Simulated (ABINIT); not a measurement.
Two runs on Te2Mo (P6_3/mmc).

```cif
data_structure
_symmetry_space_group_name_H-M 'P 1'
_symmetry_Int_Tables_number 1
_cell_length_a 3.5182
_cell_length_b 3.5182
_cell_length_c 13.9736
_cell_angle_alpha 90.000
_cell_angle_beta 90.000
_cell_angle_gamma 120.000
_cell_volume 149.79
loop_
_atom_site_label
_atom_site_type_symbol
_atom_site_fract_x
_atom_site_fract_y
_atom_site_fract_z
_atom_site_occupancy
Te1 Te 0.33333 0.66667 0.62100 1
Te2 Te 0.66667 0.33333 0.12100 1
Te3 Te 0.33333 0.66667 0.87900 1
Te4 Te 0.66667 0.33333 0.37900 1
Mo5 Mo 0.33333 0.66667 0.25000 1
Mo6 Mo 0.66667 0.33333 0.75000 1
```

The cell and positions come from the Crystallography Open Database and are kept as given unless a step says otherwise. Spin-orbit coupling is left out unless a run names it.

The first (ABINIT, G0W0 on PBE, norm-conserving files, 3×3×1 mesh, 175 bands, screening to 108.8 eV, Godby-Needs plasmon pole) moved the gap on the mesh from 0.97 eV to 1.44 eV.

What gap does the second give (ABINIT, QSGW on PBE, norm-conserving files, 3×3×1 mesh, 175 bands, screening to 108.8 eV, Godby-Needs plasmon pole, carried to self-consistency)?

1.34 eV, that is −0.10 eV from the first. Updating levels and orbitals weakens the screening, and without vertex terms the gap overshoots.

A denser mesh or path gives a starting gap of 0.83 eV: the GW mesh misses a band edge, so its gaps are not the fundamental one.

The 3×3×1 mesh is coarse for this cell, which bears on the long-range parts of exchange and screening.

Wall times in the study that this comes from, which may hold more runs than are used here (ABINIT, PBE, Te2Mo, 6 atoms, cutoff 39 Ha), on shared hosts:

| run | k-mesh | bands | screening cutoff | frequencies | hardware | runs | wall time |
| --- | --- | --- | --- | --- | --- | --- | --- |
| SCF | 6×6×2 | – | – | – | 4 MPI ranks of Intel Xeon 6975P-C (Granite Rapids) | 1 | 2.9 min |
| states at fixed density | 3×3×1 | 191 | – | – | 3 MPI ranks of Intel Xeon 6975P-C (Granite Rapids) | 1 | 2.3 min |
| screening | 3×3×1 | 175 | 4 Ha | plasmon pole | 4 MPI ranks of Intel Xeon 6975P-C (Granite Rapids) | 1 | 2.4 min |
| G0W0 self-energy | 3×3×1 | 175 | 4 Ha | plasmon pole | 4 MPI ranks of Intel Xeon 6975P-C (Granite Rapids) | 1 | 12 s |
| QSGW self-energy, one cycle | 3×3×1 | 175 | 4 Ha | plasmon pole | 4 MPI ranks of Intel Xeon 6975P-C (Granite Rapids) | 6 | 80 to 86 s each |
| screening, one cycle | 3×3×1 | 175 | 4 Ha | plasmon pole | 4 MPI ranks of Intel Xeon 6975P-C (Granite Rapids) | 10 | 26 s to 2.1 min each |

Each time is that of one step. Some steps read the files of earlier runs, which need not all be listed here.

[Paths, hosts, dates, memory and timing lines, banners, echoed tables and standing remarks are left out of the program output.]

[Logs are printed without paths, hosts, clocks, repeated set-up lines and the standing remarks that a program may print on its own settings, such as how far it seeks lower states.]

[Runs of the session that timed out or met a known fault of the program may be left out.]

[Hosts, paths, dates, database ids (printed as entryN), source tags and the programs' standing remarks are cut or masked in the printed files.]

[G0W0 gaps are taken among the corrected bands and points alone; a level outside them can change the order at an edge.]

[Where the unnamed code stands beside ABINIT at settings called matched, ABINIT's density can come from a denser mesh and the files from another edition; pairs whose starting gaps differed by over 0.03 eV were left out, so agreement reads better than it is.]
